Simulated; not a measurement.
**Band extrema and thermoelectric coefficients of AgI**

Wanted: the gap, valleys, effective masses and constant-relaxation-time transport of AgI.

Program: an electronic-structure code. Level of theory: DFT LDA, scalar-relativistic, plane waves, norm-conserving pseudopotentials. Results are calculated unless marked as measured.

## (1) The structure

The structure is tetragonal, space group I-4m2 (No. 119). Conventional cell: a = 4.789 Å, b = 4.789 Å, c = 6.390 Å, α = 90.00°, β = 90.00°, γ = 90.00°. Ag has 4 I at 2.88 Å nearest. Nearest to I lie 4 Ag at 2.88 Å. Farther neighbours and most contacts between anions are not listed.

As a file:

```cif
data_structure
_symmetry_space_group_name_H-M 'P 1'
_symmetry_Int_Tables_number 1
_cell_length_a 4.6556
_cell_length_b 4.6556
_cell_length_c 4.6556
_cell_angle_alpha 118.093
_cell_angle_beta 118.093
_cell_angle_gamma 93.336
_cell_volume 73.28
loop_
_atom_site_label
_atom_site_type_symbol
_atom_site_fract_x
_atom_site_fract_y
_atom_site_fract_z
_atom_site_occupancy
Ag1 Ag 0.25000 0.75000 0.50000 1
I2 I 0.00000 0.00000 0.00000 1
```

## (2) A first look on a coarse mesh

A coarse mesh with broad smearing shows cheaply whether there is a gap and how far the cell is from rest. The later settings follow from it.

input.yaml reads:

```yaml
crystal:
  lattice:
    - [-2.39458, 2.39458, 3.194773]
    - [2.39458, -2.39458, 3.194773]
    - [2.39458, 2.39458, -3.194773]
  atoms:
    - { symbol: Ag, position: [0.25, 0.75, 0.5] }
    - { symbol: I, position: [0.0, 0.0, 0.0] }
kpoints:
  mp_grid: { grid: [6, 6, 6] }
hamiltonian:
  xc: lda
  pseudopotentials: { kind: nc }
scf:
  occupations: { method: gaussian, width: 0.1 }
output:
  forces: true
  stress: true
  eigenvalues: true
```

The run is started by

```
dft run input.yaml --threads 4 --pin off --max-ram 9216MiB --backend cpu --events-out ev --progress --plain --runs-dir out
```

Numbers of over 12 decimals in the logs are rounded to 6 here.

Log:

```text
Engine: dft, x86_64-unknown-linux-gnu
Pseudopotentials: kind: nc
Pseudopotential: Ag, nc, valence charge 19, recommended cutoff 1170.089609 eV (normal), Ag.nc.paw (PseudoDojo's, or run here from an input of PseudoDojo's)
Pseudopotential: I, nc, valence charge 7, recommended cutoff 952.398519 eV (normal), I.nc.paw (PseudoDojo's, or run here from an input of PseudoDojo's)
Functional definition: SPW92
  exchange = slater_x
  correlation = pw_c
Crystal: 2 atoms, lattice volume = 73.275 Å³
Basis set: ecut = 1170.089609 eV, 6605 PW (Γ)
Bands: 17, of which v1, the nominal top of the filled ones, is band 13 counted from 1 (12 counted from 0)
Symmetry: 8 space group operations
Space group: I-4m2 (ITA 119), of the structure as read, at distance tolerance 4.2e-5 Å
k-points: 30 of 216 (time reversal used)
Non-local potential: Ag, projectors of the file, l = 0: 2, l = 1: 2, l = 2: 2
Non-local potential: I, projectors of the file, l = 0: 2, l = 1: 2, l = 2: 2, l = 3: 2
Initial density: superposition of atomic densities (chi_scale 0.1, normalization cell, long waves kept (reshape's long-wave potential 0.00 eV rms))
Initial wavefunctions: pseudopotential atomic-orbital guess
Functional: x = slater, c = lda
SCF iter   1: F=—  HF=-4571.922296 eV  |F-HF|=—  |Δ(HF+E_count)|=         —  Δρ=2.44e-2  dr2=5.67e-1  ethr=3.10e-3  ⟨swp⟩=5.2  Hψ=2623  notcnv=0
preconditioner: auto → none  [insulator: Δε(μ)=0.933 eV  Ē_g=9.544 eV  σ=0.100 eV  W_gap=1.00  n_scr=14 (ndim 8)  ℏωp=18.4 eV  f_vac=0.147  D(μ)=0.00/eV (n_scr^D=0)  ε∞_Penn≈4.7]
SCF iter   2: F=—  HF=-4571.786100 eV  |F-HF|=—  |Δ(HF+E_count)|=   1.36e-1  Δρ=1.44e-2  dr2=1.49e-1  ethr=2.18e-3  ⟨swp⟩=4.0  Hψ=1424  notcnv=0
SCF iter   3: F=—  HF=-4571.744485 eV  |F-HF|=—  |Δ(HF+E_count)|=   4.16e-2  Δρ=3.43e-3  dr2=5.66e-3  ethr=5.75e-4  ⟨swp⟩=2.7  Hψ=1141  notcnv=0
SCF iter   4: F=—  HF=-4571.743105 eV  |F-HF|=—  |Δ(HF+E_count)|=   1.38e-3  Δρ=1.01e-3  dr2=3.92e-4  ethr=2.18e-5  ⟨swp⟩=2.4  Hψ=878  notcnv=0
SCF iter   5: F=—  HF=-4571.743038 eV  |F-HF|=—  |Δ(HF+E_count)|=   6.70e-5  Δρ=1.53e-4  dr2=5.81e-6  ethr=1.51e-6  ⟨swp⟩=3.0  Hψ=921  notcnv=0
SCF iter   6: F=—  HF=-4571.742976 eV  |F-HF|=—  |Δ(HF+E_count)|=   6.28e-5  Δρ=1.61e-5  dr2=1.06e-7  ethr=2.24e-8  ⟨swp⟩=2.6  Hψ=810  notcnv=0
SCF iter   7: F=-4571.742976 eV  HF=-4571.742976 eV  |F-HF|=1.57e-9  |Δ(HF+E_count)|=   2.95e-8  Δρ=3.36e-6  dr2=3.35e-9  ethr=3.85e-10  ⟨swp⟩=7.0  Hψ=2731  notcnv=0
SCF 1 converged in 7 iterations: F = -4571.742976 eV  dr2 = 3.35e-9
SCF converged after 7 iterations
Free energy (F): -4571.742976 eV
Harris-Foulkes:  -4571.742976 eV  (|F-HF|=1.57e-9)
Internal energy: -4571.742976 eV  (E = F + TS)
E sigma→0 (E₀):  -4571.742976 eV
Fermi energy:    4.965003 eV
--- Per-component energies (eV) ---
  E_band       = -454.815672
  E_kinetic    = 1529.506404
  E_local      = -4814.570127  (includes V_loc(G=0)·N_el)
  E_nonlocal   = -9.870695
  E_hartree    = 1726.477024
  E_xc         = -733.822589
  E_vxc        = -612.831846  (∫ρ·V_xc dr)
  E_ewald      = -2269.462993
  E_smearing   = -0.000000  (= −TS)
  E_closure    = -0.000000  (closes the sum)
  Σ components = -4571.742976   (vs F -4571.742976, Δ=0.00e0)
--- Forces (eV/Å), atoms counted from 1 ---
  atom   1  Ag    -0.00000000    -0.00000000    -0.00000000
  atom   2  I      0.00000000     0.00000000     0.00000000
  max |Σ_I F_I| component: 1.11e-16 eV/Å
--- Stress (GPa, compression-positive) ---
       -4.213893       0.000000      -0.000000
        0.000000      -4.213893       0.000000
       -0.000000       0.000000      -3.549424
  P = ⅓ Tr σ = -3.9924 GPa (-39.924 kbar)
--- Band table (eV; the first three rows and the last of 30) ---
  k-point 0: bands = [... 9 lower, 1.6129, 4.3785, 4.3785, 4.4648, 5.4652, 10.1716, 10.1716, 10.2340]
  k-point 1: bands = [... 9 lower, 1.6208, 3.4603, 3.9403, 4.0827, 6.7150, 9.3060, 10.7184, 10.9637]
  k-point 2: bands = [... 9 lower, 1.6529, 2.5021, 3.1577, 3.3465, 7.9638, 8.4228, 11.6246, 12.0839]
  k-point 29: bands = [... 9 lower, 1.7204, 2.1216, 2.7630, 2.7630, 7.8754, 7.9231, 12.7310, 13.5990]
```

Run time: 16 s. Hardware: 4 threads of Intel Xeon at 2.50GHz (Skylake/Cascade Lake), shared host; peak memory 0.48 GiB; 25 s of CPU time.

Numbers from this step:

| Property | Result |
| --- | --- |
| free energy | -4571.7430 eV |
| pressure | -3.992 GPa |
| energy per atom | -2285.8715 eV |
| volume per atom | 36.64 Å³/atom |
| VBM k | 0, 0, 0 |
| CBM k | 0, 0, 0 |
| gap on the ground-state mesh | 1.000 eV |
| direct gap on the ground-state mesh | 1.000 eV |

The cell starts stretched (-4.0 GPa), and the mesh shows a gap of 1.00 eV.

## (3) Relaxing the structure

Gaps and masses hang on the geometry, which is therefore relaxed at this level first.

input.yaml, the sections that differ from step 2:

```yaml
kpoints:
  mp_grid: { grid: [8, 8, 8] }
scf:
  occupations: { method: gaussian, width: 0.02 }
relax:
  adjacent_minimum: "off"
  f_tol: 0.005
  max_steps: 80
  cell: { stress_tol: 0.05 }
# crystal, hamiltonian, output: as in step 2
```

Log:

```text
[...]
Crystal: 2 atoms, lattice volume = 73.275 Å³
Basis set: ecut = 1170.089609 eV, 6605 PW (Γ)
Bands: 17, of which v1, the nominal top of the filled ones, is band 13 counted from 1 (12 counted from 0)
Symmetry: 8 space group operations
[...]
k-points: 59 of 512 (time reversal used)
[...]
SCF iter   1: F=—  HF=-4571.923696 eV  |F-HF|=—  |Δ(HF+E_count)|=         —  Δρ=2.44e-2  dr2=5.68e-1  ethr=3.10e-3  ⟨swp⟩=5.1  Hψ=5235  notcnv=0
[...]
SCF iter   7: F=-4571.744076 eV  HF=-4571.744076 eV  |F-HF|=7.12e-10  |Δ(HF+E_count)|=   3.33e-8  Δρ=2.97e-6  dr2=2.40e-9  ethr=3.80e-10  ⟨swp⟩=3.4  Hψ=4322  notcnv=0
SCF 1 converged in 7 iterations: F = -4571.744076 eV  dr2 = 2.40e-9
relax step   1: F+E_penalty+E_count = -4571.74407592 eV  Δ(F+E_penalty+E_count) = +0.000e0 eV  max|allowed force component| = 1.110e-16 eV/Å  Δτ_max = 0.0000 Å  P = -4.002 GPa  Ω = 73.275 Å³  (7 SCF iters, dr2 threshold 1.00e-7 eV, accepted)
Crystal: 2 atoms, lattice volume = 63.681 Å³
Basis set: ecut = 1170.089609 eV, 5817 PW (Γ)
[...]
iter 1 solved again at ethr=2.53e-5 eV; its pass at ethr=3.10e-3 eV (dr2=6.57e-3 eV) is discarded
[...]
SCF iter   6: F=-4571.883789 eV  HF=-4571.883789 eV  |F-HF|=1.80e-9  |Δ(HF+E_count)|=   8.04e-8  Δρ=3.55e-6  dr2=3.63e-9  ethr=7.69e-10  ⟨swp⟩=6.9  Hψ=5214  notcnv=0
SCF 2 converged in 6 iterations: F = -4571.883789 eV  dr2 = 3.63e-9
relax step   2: F+E_penalty+E_count = -4571.88378865 eV  Δ(F+E_penalty+E_count) = -1.397e-1 eV  max|allowed force component| = 1.943e-16 eV/Å  Δτ_max = 0.0000 Å  P = +0.047 GPa  Ω = 63.681 Å³  energy of the carried Pulay correction = +7.584e-4 eV  (6 SCF iters, dr2 threshold 2.00e-7 eV, accepted)
Crystal: 2 atoms, lattice volume = 63.770 Å³
[...]
SCF iter   4: F=-4571.884419 eV  HF=-4571.884419 eV  |F-HF|=5.44e-10  |Δ(HF+E_count)|=   1.58e-7  Δρ=2.30e-6  dr2=2.18e-9  ethr=7.13e-10  ⟨swp⟩=4.3  Hψ=4599  notcnv=0
SCF 3 converged in 4 iterations: F = -4571.884419 eV  dr2 = 2.18e-9
relax step   3: F+E_penalty+E_count = -4571.88441916 eV  Δ(F+E_penalty+E_count) = -6.305e-4 eV  max|allowed force component| = 1.943e-16 eV/Å  Δτ_max = 0.0000 Å  P = +0.002 GPa  Ω = 63.770 Å³  energy of the carried Pulay correction = +7.510e-4 eV  (4 SCF iters, dr2 threshold 1.85e-7 eV, accepted)
[...]
relax step   4: F+E_penalty+E_count = -4571.88603067 eV  Δ(F+E_penalty+E_count) = -1.612e-3 eV  max|allowed force component| = 1.943e-16 eV/Å  Δτ_max = 0.0000 Å  P = +0.027 GPa  Ω = 63.780 Å³  energy of the carried Pulay correction = +7.511e-4 eV  (5 SCF iters, dr2 threshold 9.66e-8 eV, accepted)
[...]
relax step   5: F+E_penalty+E_count = -4571.88604965 eV  Δ(F+E_penalty+E_count) = -1.898e-5 eV  max|allowed force component| = 1.943e-16 eV/Å  Δτ_max = 0.0000 Å  P = -0.003 GPa  Ω = 63.826 Å³  energy of the carried Pulay correction = +7.471e-4 eV  (6 SCF iters, accepted)
[...]
SCF iter   5: F=-4571.885732 eV  HF=-4571.885732 eV  |F-HF|=3.64e-12  |Δ(HF+E_count)|=  5.46e-12  Δρ=5.48e-8  dr2=6.85e-13  ethr=1.00e-12  ⟨swp⟩=7.8  Hψ=5880  notcnv=0
SCF 6 converged in 5 iterations: F = -4571.885732 eV  dr2 = 6.85e-13
relax step   6: F+E_penalty+E_count = -4571.88573236 eV  Δ(F+E_penalty+E_count) = +3.173e-4 eV  max|allowed force component| = 1.943e-16 eV/Å  Δτ_max = 0.0000 Å  P = -0.012 GPa  Ω = 63.826 Å³  stress off target by 1.29e-2 GPa  SCF on the basis re-selected at this cell (its energy is not comparable with the rows above)  (5 SCF iters)
basis re-selected at this cell: Δ(F+E_penalty+E_count) = +3.173e-4 eV, ΔP = -0.009 GPa vs the last step (what re-selecting the basis moved, of the pressure what is left beyond the Pulay correction that the steps carried, after the strain that the cell walked since its last selection, with what the two solves' SCF thresholds leave and, on support functions, any second-order correction that the steps lacked; it is no m [...]
SCF converged after 5 iterations
Free energy (F): -4571.885732 eV
[...]
Internal energy: -4571.885732 eV  (E = F + TS)
E sigma→0 (E₀):  -4571.885732 eV
Fermi energy:    6.839091 eV
[...]
--- Stress (GPa, compression-positive) ---
       -0.012859       0.000000       0.000000
        0.000000      -0.012859       0.000000
        0.000000       0.000000      -0.009453
  P = ⅓ Tr σ = -0.0117 GPa (-0.117 kbar)
--- Band table (eV; the first three rows and the last of 59) ---
  k-point 0: bands = [... 9 lower, 2.8762, 6.3112, 6.3112, 6.3121, 7.3660, 11.8466, 11.8466, 11.8473]
  k-point 1: bands = [... 9 lower, 2.8910, 5.5566, 5.9726, 5.9738, 8.3526, 11.1852, 12.3058, 12.3073]
  k-point 2: bands = [... 9 lower, 2.9273, 4.6445, 5.2440, 5.2456, 9.5739, 10.3030, 13.4455, 13.4493]
  k-point 58: bands = [... 9 lower, 3.0074, 3.3812, 4.2557, 4.2557, 9.5342, 9.9712, 14.8146, 16.0432]
--- Relaxed structure (5 steps of the walk, 5 accepted, 1 SCFs on fresh bases) ---
  F+E_penalty+E_count = -4571.88573236 eV   max|allowed force component| = 1.943e-16 eV/Å   (the final SCF, on the basis selected at the relaxed cell)
  cell:  # Å, volume = 63.8260 Å³
    - [-2.243221, 2.243221, 3.170980]
    - [2.243221, -2.243221, 3.170980]
    - [2.243221, 2.243221, -3.170980]
  atoms:
    - { symbol: Ag, position: [0.250000, 0.750000, 0.500000] }
    - { symbol: I, position: [0, 0, 0] }
```

It took 4 min on 4 threads; peak memory 0.65 GiB; 6.3 min of CPU time.

Step by step:

```csv
step,energy less that of the first step (eV),largest force component (eV/Å),pressure (GPa),volume (Å³)
1,0.0000,0.0000,-4.00,73.28
2,-0.1397,0.0000,0.05,63.68
3,-0.1403,0.0000,0.00,63.77
4,-0.1420,0.0000,0.03,63.78
5,-0.1420,0.0000,0.00,63.83
6*,-0.1417,0.0000,-0.01,63.83
```

Relaxation steps marked * repeat the geometry before them on a plane-wave basis chosen anew for their cell, so energy and pressure can jump there.

The run keeps the 8 symmetry operations that it works with, so distortions that break them were not tested.

```csv
cell as run,before,after,change
a (Å),4.656,4.485,-3.7 %
b (Å),4.656,4.485,-3.7 %
c (Å),4.656,4.485,-3.7 %
α (°),118.09,119.99,+1.6 %
β (°),118.09,119.99,+1.6 %
γ (°),93.34,90.03,-3.5 %
volume (Å³/atom),36.64,31.91,-12.9 %
```

Final coordinates:

```xyz
2
Lattice="-2.2432 2.2432 3.1710 2.2432 -2.2432 3.1710 2.2432 2.2432 -3.1710" Properties=species:S:1:pos:R:3 pbc="T T T"
Ag    2.2432    0.0000    1.5855
I     0.0000    0.0000    0.0000
```

This step gave:

- free energy: -4571.8857 eV
- pressure: -0.01172 GPa
- energy per atom: -2285.9429 eV
- volume per atom: 31.91 Å³/atom
- gap on the ground-state mesh: 1.054 eV
- direct gap on the ground-state mesh: 1.054 eV

The relaxation ends with a pressure of -0.01 GPa.

## (4) Relaxing the structure

This relaxation starts from the cell in which the run before ended, with a plane-wave basis chosen for that cell.

input.yaml, the sections that differ from step 3:

```yaml
crystal:
  lattice:
    - [-2.2432210774, 2.2432210774, 3.1709798921]
    - [2.2432210774, -2.2432210774, 3.1709798921]
    - [2.2432210774, 2.2432210774, -3.1709798921]
  atoms:
    - { symbol: Ag, position: [0.25, 0.75, 0.5] }
    - { symbol: I, position: [0.0, 0.0, 0.0] }
# kpoints, hamiltonian, scf, output, relax: as in step 3
```

Log:

```text
[...]
Crystal: 2 atoms, lattice volume = 63.826 Å³
Basis set: ecut = 1170.089609 eV, 5817 PW (Γ)
Bands: 17, of which v1, the nominal top of the filled ones, is band 13 counted from 1 (12 counted from 0)
Symmetry: 8 space group operations
[...]
k-points: 59 of 512 (time reversal used)
[...]
k-point 58: bands = [... 9 lower, 3.0074, 3.3812, 4.2557, 4.2557, 9.5342, 9.9712, 14.8146, 16.0432]
--- Relaxed structure (1 steps of the walk, 1 accepted, 1 SCFs on fresh bases) ---
[...]
cell:  # Å, volume = 63.8260 Å³
    - [-2.2432210774, 2.2432210774, 3.1709798921]
    - [2.2432210774, -2.2432210774, 3.1709798921]
    - [2.2432210774, 2.2432210774, -3.1709798921]
  atoms:
    - { symbol: Ag, position: [0.250000, 0.750000, 0.500000] }
    - { symbol: I, position: [0.0, 0.0, 0.0] }
[key lines of the parts left out:]
SCF converged after 4 iterations
Free energy (F): -4571.885732 eV
Fermi energy:    6.839091 eV
P = ⅓ Tr σ = -0.0117 GPa (-0.117 kbar)
```

It took 60 s on 4 threads; peak memory 0.6 GiB.

Little changed from the start: no atom moved by 0.005 Å and no cell edge by 0.1 %.

Numbers from this step:

* pressure: -0.01173 GPa

## (5) Tight relaxation

The runs that follow take small differences, which need a base closer to rest than an ordinary relaxation gives.

input.yaml, the sections that differ from step 4:

```yaml
scf:
  occupations: { method: fixed }
relax:
  adjacent_minimum: "off"
  f_tol: 0.001
  max_steps: 60
  cell: { stress_tol: 0.01 }
# crystal, kpoints, hamiltonian, output: as in step 4
```

Log:

```text
[...]
Crystal: 2 atoms, lattice volume = 63.826 Å³
Basis set: ecut = 1170.089609 eV, 5817 PW (Γ)
Bands: 17, of which v1, the nominal top of the filled ones, is band 13 counted from 1 (12 counted from 0)
Symmetry: 8 space group operations
[...]
k-points: 59 of 512 (time reversal used)
[...]
k-point 58: bands = [... 9 lower, 3.0114, 3.3853, 4.2603, 4.2603, 9.5393, 9.9773, 14.8218, 16.0508]
--- Relaxed structure (2 steps of the walk, 2 accepted, 1 SCFs on fresh bases) ---
[...]
cell:  # Å, volume = 63.7999 Å³
    - [-2.242858, 2.242858, 3.170709]
    - [2.242858, -2.242858, 3.170709]
    - [2.242858, 2.242858, -3.170709]
  atoms:
    - { symbol: Ag, position: [0.250000, 0.750000, 0.500000] }
    - { symbol: I, position: [0, 0, 0] }
[key lines of the parts left out:]
SCF converged after 5 iterations
Free energy (F): -4571.885733 eV
Fermi energy:    6.318096 eV
P = ⅓ Tr σ = 0.0052 GPa (0.052 kbar)
```

Elapsed: 88 s, on 4 threads; peak memory 0.6 GiB.

Little changed from the start: no atom moved by 0.005 Å and no cell edge by 0.1 %.

Numbers from this step:

- pressure: 0.005200 GPa
- volume per atom: 31.90 Å³/atom

(Continued in part 2 of 2.)

[Launcher and loader lines and one remark on files are left out of these logs.]

[Logs are printed without paths, hosts, clocks, repeated set-up lines and the standing remarks that a program may print on its own settings, such as how far it seeks lower states.]

[Hosts, paths, dates, database ids (printed as entryN), source tags and the programs' standing remarks are cut or masked in the printed files.]
